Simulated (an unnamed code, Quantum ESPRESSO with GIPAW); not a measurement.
# C_Q, η_Q and the second-order shift of 23Na in NaCSN

A plane-wave PAW calculation (PBEsol, the unnamed code) gives this electric field gradient, in 10²¹ V/m² and Cartesian axes, at one Na site of NaCSN (atom 5; NaN3S3; site symmetry m):

```
     -0.3359        0.0000       -0.1369
      0.0000       -0.0550        0.0000
     -0.1369        0.0000        0.3909
```

23Na has spin 3/2, Q = 0.104 barn and |γ|/2π = 11.2688 MHz/T. The cell is the Pnma form of a database entry, atoms relaxed, static and at 0 K. The PAW files were made for PBE.

**Task.** Find C_Q, η_Q and ν_Q, and the shift and width of the central transition under fast MAS at 9.4 T and 16.4 T.

1. The tensor is symmetric and traceless. Its eigenvalues, ordered by size, are V_xx = -0.0550, V_yy = -0.3608 and V_zz = 0.4158.

2. η_Q = (V_xx − V_yy)/V_zz = 0.735.

3. C_Q = eQV_zz/h. One unit of 10²¹ V/m² with one barn gives 24.18 MHz, so C_Q = 24.18 × 0.104 × 0.4158 = 1.046 MHz. A spectrum shows its size, not its sign.

4. ν_Q = 3C_Q/[2I(2I−1)] = 0.523 MHz in size, and P_Q = |C_Q|√(1 + η²/3) = 1.136 MHz.

5. The resonances lie at ν0 = 105.93 and 184.81 MHz, so ν_Q/ν0 is 0.005 at most and second order holds. The centre of gravity moves by δ_Q = −(3/40)(P_Q/ν0)² F × 10⁶ ppm, with F = [I(I+1) − 3/4]/[I²(2I−1)²] = 0.3333: -2.88 ppm at 9.4 T and -0.945 ppm at 16.4 T.

6. Summing the second-order term over orientations gives a full width of 6.58 ppm (0.70 kHz) and 2.16 ppm (0.40 kHz). In ppm both fall as 1/B²: (9.4/16.4)² = 0.329. The spinning rate must pass the static width for this shape to show cleanly.

Cost of the run (unnamed code, SCF and fields at the nuclei, PBEsol, NaCSN, 16 atoms, k-mesh 2×5×3, cutoff 420 eV): 3.3 s of wall time on 4 threads of AMD EPYC 7R43 (Zen 3), shared host.

[Banner, clock, file and message-heading lines were taken out of the pw.x and gipaw.x logs.]

[Logs are printed without paths, hosts, clocks, repeated set-up lines and the standing remarks that a program may print on its own settings, such as how far it seeks lower states.]

[Hosts, paths, dates, database ids (printed as entryN), source tags and the programs' standing remarks are cut or masked in the printed files.]

[This study's Quantum ESPRESSO runs used a patched development version (8.0dev).]
